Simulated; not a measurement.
# Pb_Si (0) in a 72-atom cell of SiO2 (P3_121), part 2 of 2

Aim: the structure, spin and electronic states of Pb_Si in SiO2 (P3_121) with charge 0. The model is a cell of 72 host atoms with 1 Si taken out and 1 Pb put in.

Plane-wave PAW DFT, r2SCAN; relaxation and single points of a defect supercell.

So far: The structure; Relaxation, r2SCAN.

## (2) Relaxation, r2SCAN (continued)

Level of this step: plane-wave PAW DFT, r2SCAN; relaxation of all atoms of a defect supercell; PAW set soft_1.

The steps of the relaxation:

```tsv
step	energy less that of the first step (eV)	largest force component (eV/Å)
1	0.0000	26.5592
2	-13.1704	9.7813
3	-18.7135	3.2193
4	-20.1527	2.1047
5	-20.9932	0.5671
6	-21.3104	0.2044
7	-21.3523	0.3385
8	-21.3732	0.1546
9	-21.3367	0.7309
10	-21.3935	0.2020
11	-21.3833	0.6965
12	-21.4117	0.3026
13	-21.4256	0.0943
14	-21.4289	0.1124
15	-21.4314	0.0317
16	-21.3831	0.4146
17	-21.4331	0.0360
18	-21.4334	0.0423
19	-21.4336	0.0128
20	-21.4336	0.0128
```

Relaxation steps 9, 11, 16 were tried and not accepted.

The atoms that moved most (Å, from the sites as typed, ahead of the random displacement, the mean shift of all atoms taken out):

```tsv
atom	dx	dy	dz	length
O14	0.120	0.930	0.327	0.993
O9	0.609	0.005	0.143	0.625
O4	0.069	-0.361	-0.485	0.608
O35	-0.279	0.147	0.330	0.456
Si30	-0.219	0.309	0.231	0.444
O40	0.350	-0.074	-0.215	0.418
O16	-0.198	0.059	0.355	0.411
O34	-0.247	0.186	0.105	0.327
```

The largest force component ends at 0.0128 eV/Å, within the tolerance of 0.02 eV/Å. The energy fell by 21.43 eV, counted from the randomly displaced start.

Neighbours of Pb10 at the end:

```tsv
atom	distance (Å)
O9	2.082
O16	2.109
O4	2.123
O14	2.365
Si2	3.152
Si38	3.256
O26	3.261
O45	3.272
Si12	3.309
```

## (3) Levels and charges at this geometry

The relaxed structure is kept and the sampling changed to a 2×2×2 shifted mesh. This run also reports how far each state near the gap is spread, and the spin density at the nuclei.

The sampling is now a 2×2×2 shifted mesh.

The input, q0_M2.point/input.yaml:

```yaml
crystal:
  checkpoint: "../q0_M2.relax.run"
  host: checkpoint
basis:
  ecutwfc: 500
  xc_grid: 2
hamiltonian:
  xc: r2scan
  pseudopotentials: { kind: paw, paw: { folder: soft_1 } }
kpoints:
  mp_grid: { grid: [2, 2, 2], shift: [0.5, 0.5, 0.5] }
magnetization:
  spin_polarized: true
  initial_magnetization: 2
  spin_locking: { lock_magnetization: hard }
scf:
  occupations: { method: fermi_dirac, width: 0.01 }
  max_iter: 60
output:
  forces: true
  eigenvalues: true
  charged_corrections:
    epsilon: [2.49, 2.49, 2.52]
    static_epsilon: [4.64, 4.64, 4.86]
    defect_position: [0.265514, 0.265514, 0.5]
  eigenstates: { localisation: true }
  populations: true
  efg: {}
  band_densities: [{ bands: [v1, v1] }, { bands: [c1, c1] }]
  write_density: true
  write_potential: true
  volumetric_format: npy
  elf: true
checkpoint:
  read: "../q0_M2.relax.run"
  write: "../q0_M2.point.run"
  compress: false
  write_wavefunctions: false
  write_every: 100000
```

The run is started by

```sh
$ dft run input.yaml --threads 4 --pin off --max-ram 15073MiB --backend cpu --events-out ev --progress --plain --runs-dir out
```

Numbers of over 12 decimals in the logs are rounded to 6 here.

The program printed:

```text
[...]
crystal.checkpoint: the structure is that of <dir>, a `relax` run, at its step 20: its result, under r2scan at a charge of 0 e; 72 atoms read, 0 with a starting moment; crystal.structure_sha256 for this input is
Pb: output.efg is read without spin–orbit coupling, which moves field gradients at and beside such atoms by some per cent and up to a factor of two; PAW files take it under magnetization.noncollinear and magnetization.spin_orbit
[...]
Crystal: 72 atoms, lattice volume = 908.797 Å³
Basis set: ecut = 500 eV, 23025 PW (Γ), exchange–correlation on 144×144×160 points (8 copies of the dense FFT grid, shifted against one another)
Bands: 270, of which v1, the nominal top of the filled ones, is band 197 counted from 1 (196 counted from 0)
Symmetry: 1 space group operations
[...]
k-points: 4 of 8 (time reversal used)
[...]
Stability of the state it starts from, as read at its close in the collinear treatment: not read, because the mixer in use, unlike msr1, does not test its closes by its own steps (another_mixer); its run was given moments
Starting moments: Σ|m| = 2 μB on 72 of 72 sites; this step starts from the density that it was given
[...]
SCF iter   7: F=-53995.456787 eV  HF=-53995.456787 eV  |F-HF|=8.98e-9  |Δ(HF+E_count)|=   2.12e-8  Δρ=1.25e-6 (↑1.12e-6 ↓1.25e-6)  dr2=3.11e-8  dr2_τ=4.75e-10  dr2_m=6.21e-10  M=2.000 μB ∫|m|=2.288 μB  ethr=2.54e-11  ⟨swp⟩=11.6  Hψ=14280  notcnv=0
SCF 1 converged in 7 iterations: F = -53995.456787 eV  dr2 = 3.11e-8
[...]
this state was not tested for a lower state beside it, because the mixer in use, unlike msr1, does not test its closes by its own steps (another_mixer; see scf.mixing.algorithm and scf.lower_state_search)
SCF converged after 7 iterations
Magnetization: 2.0000 μB (198.0000 up, 196.0000 down)
Absolute magnetization: 2.2273 μB (∫|ρ↑−ρ↓|, with the PAW one-centre terms)
[...]
Per-site moments (μB) at R_I (Å): [(5.600016841594623e-6, 0.663628), (-0.000415956, 0.660991), (-2.9446009766028144e-5, 0.662877), [... 69 left out ...]
Free energy (F): -53995.456787 eV
[...]
Internal energy: -53995.456787 eV  (E = F + TS)
E sigma→0 (E₀):  -53995.456787 eV
Fermi energy:    3.752301 (↑ 6.832473, ↓ 2.944111) eV
[...]
--- Forces (eV/Å), atoms counted from 1 ---
  atom   1  Si    -0.00558062    -0.00147412    -0.00630511
  atom   2  Si    -0.00581926    -0.00581866    -0.01617511
  [... 1 atom left out ...]
  atom   4  O      0.00348237    -0.00228250     0.00444497
  [... 4 atoms left out ...]
  atom   9  O      0.00482355     0.00140980    -0.00241732
  atom  10  Pb    -0.00685259    -0.00461299     0.00729561
  [... 1 atom left out ...]
  atom  12  Si     0.00209264     0.00056360    -0.00667288
  [... 1 atom left out ...]
  atom  14  O      0.00227538    -0.00669570     0.00518432
  [... 1 atom left out ...]
  atom  16  O     -0.00794612     0.00723697    -0.00739936
  [... 15 atoms left out ...]
  atom  32  O      0.00028103    -0.00351980     0.00297606
  [... 5 atoms left out ...]
  atom  38  Si    -0.00765139    -0.00780761    -0.00643390
  [... 6 atoms left out ...]
  atom  45  O      0.00667646     0.00252562    -0.00329872
  [... 27 atoms left out ...]
  max |Σ_I F_I| component: 2.90e-3 eV/Å
--- PAW observables at the nuclei: V_zz in 10²¹ V/m², potentials from the cell's mean, atoms counted from 1 ---
  [... 2 lines on atoms farther from the defect left out ...]
  atom   2  Si V_zz =    -1.867356   η = 0.5665   by run symmetry: allowed
            electrostatic potential = -1355.035728 V   contact ρ = 12845.979995 e/Å³   contact ρ_s (e/Å³): all electrons -0.078860, valence -0.076420
  [... 2 lines on atoms farther from the defect left out ...]
  atom   4  O  V_zz =    -8.163349   η = 0.8306   by run symmetry: allowed
[...]
atom   9  O  V_zz =    +7.589719   η = 0.7704   by run symmetry: allowed
[...]
atom  10  Pb V_zz =   +17.940832   η = 0.5397   by run symmetry: allowed
[...]
atom  12  Si V_zz =    -2.423212   η = 0.3736   by run symmetry: allowed
[...]
atom  14  O  V_zz =   +18.502199   η = 0.2804   by run symmetry: allowed
[...]
atom  16  O  V_zz =    +7.782460   η = 0.6612   by run symmetry: allowed
[...]
atom  32  O  V_zz =    +9.005394   η = 0.1784   by run symmetry: allowed
[...]
atom  38  Si V_zz =    -1.898996   η = 0.7333   by run symmetry: allowed
[...]
atom  45  O  V_zz =    +8.624648   η = 0.3387   by run symmetry: allowed
[...]
--- Band table (eV; the first three rows and the last of 8) ---
[...]
[... further k-points left out ...]
--- Löwdin populations: 72 sites ---
  site symbol       q [e]    m [muB]
     0     Si      2.1988    -0.0000
     1     Si      2.2488    -0.0063
  [... 1 atom left out ...]
     3      O      6.7502     0.2482
  [... 4 atoms left out ...]
     8      O      6.7858     0.1317
     9     Pb     12.6397     0.3665
  [... 1 atom left out ...]
    11     Si      2.2412     0.0038
  [... 1 atom left out ...]
    13      O      6.4233     0.9232
  [... 1 atom left out ...]
    15      O      6.7989     0.0996
  [... 15 atoms left out ...]
    31      O      6.7880     0.0018
  [... 5 atoms left out ...]
    37     Si      2.2456     0.0007
  [... 6 atoms left out ...]
    44      O      6.7969     0.0002
  [... 27 atoms left out ...]
  spilling = 0.013145 (of n_electrons = 394.000000)
--- Band densities, each state counted as filled ---
  window                                       electrons  max residual (eV)  cut levels
  bands: [v1, v1]                    1.000000 + 1.000000             3.5e-4           0
  bands: [c1, c1]                    1.000000 + 1.000000             2.0e-4           0
```

Wall time 5.3 min (4 threads of Arm Neoverse V1, shared host); peak memory 6.3 GiB.

Under r2SCAN at a 2×2×2 shifted mesh the largest force component on this structure is 0.02 eV/Å.

From eigenstates.tsv, first k-point; energies on the run's zero. The participation number counts the atoms that a state is spread over, of 72; bands count from 0.

```tsv
spin	band	energy (eV)	occupation	participation	largest share on	share
down	190	2.258	1.00	27.0	O63	0.08
down	191	2.300	1.00	20.5	O16	0.13
down	192	2.361	1.00	12.4	O9	0.20
down	193	2.623	1.00	5.5	O9	0.32
down	194	2.661	1.00	6.5	O9	0.29
down	195	2.736	1.00	4.3	O16	0.34
down	196	3.149	0.00	1.9	O14	0.71
down	197	5.408	0.00	5.3	Pb10	0.33
down	198	9.758	0.00	62.7	O34	0.03
down	199	10.113	0.00	24.5	Pb10	0.13
down	200	10.256	0.00	23.0	Pb10	0.14
up	192	2.216	1.00	34.6	O70	0.05
up	193	2.276	1.00	26.4	O49	0.08
up	194	2.486	1.00	7.7	O4	0.25
up	195	2.527	1.00	4.0	O9	0.47
up	196	2.615	1.00	4.4	O16	0.41
up	197	4.355	1.00	5.4	Pb10	0.33
up	198	9.724	0.00	60.5	O34	0.03
up	199	9.886	0.00	13.2	Pb10	0.22
up	200	10.029	0.00	12.7	Pb10	0.22
up	201	10.623	0.00	41.3	Pb10	0.08
up	202	10.693	0.00	53.1	O72	0.04
```

Under r2SCAN at the first k-point of a 2×2×2 shifted mesh, the highest filled state is spin up, spread over 5 of 72 atoms, and the lowest empty one, 1.21 eV below it, is spin down, spread over 2 of 72 atoms.

Löwdin populations of the atoms near the centre, and their excess over far atoms of the same element, which can also hold differences between inequivalent host sites (the log counts sites from 0):

```tsv
atom	distance from the centre (Å)	electrons	excess
Pb10	0.29	12.640	-
O16	1.85	6.799	0.010
O4	2.08	6.750	-0.039
O9	2.14	6.786	-0.004
O14	2.55	6.423	-0.366
Si12	3.05	2.241	0.041
Si2	3.16	2.249	0.048
O45	3.27	6.797	0.008
```

The largest moments in the atoms' spheres: O14 0.71, O4 0.20, O9 0.11, Pb10 0.10, O35 0.09, O16 0.09 μB.

Contact couplings A = (2/3) μ0 ge μB gN μN ρs / (2S h), for each element's most abundant magnetic isotope:

```tsv
atom	isotope	distance from the centre (Å)	contact spin density (e/Å³)	A (MHz)
Pb10	207Pb	0.29	229	16080.8
O14	17O	2.55	1.65	-74.3
O16	17O	1.85	0.786	-35.3
O9	17O	2.14	0.734	-32.9
O4	17O	2.08	0.729	-32.7
Si30	29Si	3.51	-0.320	21.1
Si12	29Si	3.05	0.101	-6.7
O35	17O	4.38	0.143	-6.4
Si2	29Si	3.16	-0.0789	5.2
O26	17O	3.52	0.112	-5.0
```

Spin density in the ac plane at fractional y = 0.266, through the centre, with atoms of Si and O and Pb within 0.45 Å of it.

Ten even steps from '0' (-0.05 e/Å³) to '9' (0.12 e/Å³), each cell a mean:
```
3333333333333333333333333333
3333333333333333333333333333
3333333333333333333333333333
3333333333333333333333333333
3333333333333333333333333333
3333333333333333333333333333
3333332223333333333333333333
3333322222233333333333333333
3333322222233333333333333333
3333333333333333333333333333
3333455444322233333333333333
3334574013333333333333333333
3333464013249785332333333333
3222234443249675333333333332
3223332333233333333333333333
3223443223222223323333333333
3222332222222233333333333333
3322222233333333333333333333
3333333333333333333333333333
3333333333333333333333333333
3333333333333333333333333333
3333333333333333333333333333
3333333333333333333333333333
3333333333333333333333333333
```
Columns run along a (9.8 Å), rows up along c (10.8 Å). Atoms in or near the plane, at fractional coordinates: Si at (0.28, 0.00), Si at (0.99, 0.32), O at (0.49, 0.45), Pb at (0.28, 0.49), Si at (0.01, 0.83), O at (0.14, 0.89), O at (0.44, 0.94), Si at (0.77, 0.99), Si at (0.52, 0.33), O at (0.95, 0.44), Si at (0.78, 0.49), Si at (0.50, 0.83), O at (0.93, 0.94).

ELF in the ac plane at fractional y = 0.266, through the centre, with atoms of Si and O and Pb within 0.45 Å of it. It is the smooth field of the valence electrons, not physical close to the nuclei.

Values, 13 rows by 16 columns, each cell a mean:
```
0.36 0.35 0.70 0.69 0.27 0.65 0.75 0.78 0.37 0.28 0.61 0.59 0.25 0.69 0.70 0.77
0.28 0.62 0.77 0.79 0.32 0.37 0.71 0.70 0.27 0.58 0.79 0.79 0.31 0.41 0.71 0.71
0.30 0.29 0.39 0.36 0.09 0.04 0.15 0.22 0.37 0.32 0.38 0.41 0.11 0.04 0.16 0.19
0.59 0.43 0.06 0.12 0.23 0.07 0.05 0.44 0.76 0.62 0.15 0.02 0.02 0.01 0.04 0.28
0.29 0.15 0.05 0.30 0.41 0.20 0.03 0.20 0.44 0.32 0.05 0.05 0.15 0.14 0.02 0.11
0.09 0.03 0.17 0.27 0.26 0.25 0.11 0.27 0.23 0.04 0.05 0.14 0.20 0.18 0.16 0.21
0.59 0.08 0.33 0.31 0.08 0.27 0.44 0.76 0.78 0.27 0.12 0.24 0.22 0.37 0.74 0.76
0.61 0.18 0.30 0.29 0.29 0.26 0.49 0.73 0.74 0.29 0.55 0.76 0.50 0.41 0.72 0.69
0.21 0.36 0.62 0.54 0.19 0.06 0.16 0.35 0.26 0.23 0.66 0.78 0.56 0.09 0.34 0.43
0.66 0.36 0.21 0.23 0.07 0.01 0.04 0.29 0.66 0.57 0.19 0.20 0.12 0.01 0.09 0.45
0.73 0.45 0.05 0.04 0.16 0.12 0.03 0.35 0.72 0.61 0.15 0.03 0.06 0.03 0.08 0.54
0.22 0.09 0.04 0.15 0.39 0.36 0.06 0.05 0.20 0.12 0.04 0.11 0.23 0.16 0.03 0.10
0.12 0.03 0.14 0.15 0.23 0.26 0.43 0.43 0.12 0.03 0.11 0.14 0.19 0.25 0.47 0.46
```
Columns run along a (9.8 Å), rows up along c (10.8 Å). Atoms in or near the plane, at fractional coordinates: Si at (0.28, 0.00), Si at (0.99, 0.32), O at (0.49, 0.45), Pb at (0.28, 0.49), Si at (0.01, 0.83), O at (0.14, 0.89), O at (0.44, 0.94), Si at (0.77, 0.99), Si at (0.52, 0.33), O at (0.95, 0.44), Si at (0.78, 0.49), Si at (0.50, 0.83), O at (0.93, 0.94).

Electrostatic potential energy in the ac plane at fractional y = 0.266, through the centre, with atoms of Si and O and Pb within 0.45 Å of it. With pseudopotentials it is smooth inside the atoms' cores, unlike the true potential.

Ten even steps from '0' (-33 eV) to '9' (10 eV), each cell a mean:
```
9999751211422699998413213116
7786324346300477885442352003
1244015888743322552268887322
2115568999984020265699999850
1116899999985110279999999851
3368999999987534689999999875
8889999999999877899999999998
9999999999999999999999999999
9999999999999999999999999999
9999987778899999999988788999
9999862013789999999852137899
9998720000587679998612404778
7998720000462017998612303101
5888851003772016888752245000
4578887667887522366347888633
0037899999987301036568999861
0037999999997401048899999851
2368999999998753578999999875
6789999999999976899999999998
8999999999999998999999999999
9999999999999999999999999999
9999987778899999999887789999
9999863114799999998631257999
9999840430689999998414216889
```
Columns run along a (9.8 Å; values clipped at the 3rd and 97th percentile), rows up along c (10.8 Å). Atoms in or near the plane, at fractional coordinates: Si at (0.28, 0.00), Si at (0.99, 0.32), O at (0.49, 0.45), Pb at (0.28, 0.49), Si at (0.01, 0.83), O at (0.14, 0.89), O at (0.44, 0.94), Si at (0.77, 0.99), Si at (0.52, 0.33), O at (0.95, 0.44), Si at (0.78, 0.49), Si at (0.50, 0.83), O at (0.93, 0.94).

## (4) Results

```
charge                                                                 : 0
total moment                                                           : 2.00 μB, locked in the input
energy over the lowest state of this charge, uncorrected               : 2.77 eV
energy gained in the first finished relaxation of this state as set up : 21.43 eV, from the randomly displaced start
largest displacement from the ideal sites                              : 0.99 Å
neighbours of Pb10                                                     : O 2.08, O 2.11, O 2.12, O 2.36, Si 3.15, Si 3.26, O 3.26, O 3.27, Si 3.31 Å
move of Pb10 off its site                                              : 0.28 Å
highest filled state at the first k-point                              : spin up, spread over 5 of 72 atoms
lowest empty state at the first k-point                                : 1.21 eV below it, spin down, spread over 2 of 72 atoms
largest moment in an atom's sphere                                     : 0.71 μB on O14
largest contact hyperfine coupling                                     : 16081 MHz (207Pb, Pb10)
```

In words: At charge 0 the cell relaxes by 21.43 eV from its start (a figure that depends in part on that start) in its first finished relaxation; after the last one (r2SCAN) atoms stand up to 0.99 Å from the ideal sites; at the first k-point the highest filled state is spread over 5 of 72 atoms and the lowest empty one lies 1.21 eV below it. Another run of this charge, with another spin or start, lies 2.77 eV lower under r2SCAN at a 2×2×2 shifted mesh, so this is not the ground state. The energy fell by 21.434 eV from the randomly displaced start; against the sites as typed, O14 ends farthest off, by 0.99 Å, once the mean shift is taken out. Limits: r2SCAN makes the gap too small and tends to spread out bound carriers; spin–orbit coupling, which can matter with heavy atoms, is left out.

[Logs are printed without paths, hosts, clocks, repeated set-up lines and the standing remarks that a program may print on its own settings, such as how far it seeks lower states.]

[Hosts, paths, dates, database ids (printed as entryN), source tags and the programs' standing remarks are cut or masked in the printed files.]

[A defect's name tells the site on which it was built; relaxed atoms can leave that site.]

[For some hosts the program warned that the k-mesh of the response run may be too coarse for force constants and the static dielectric constant; such warnings are not shown here.]
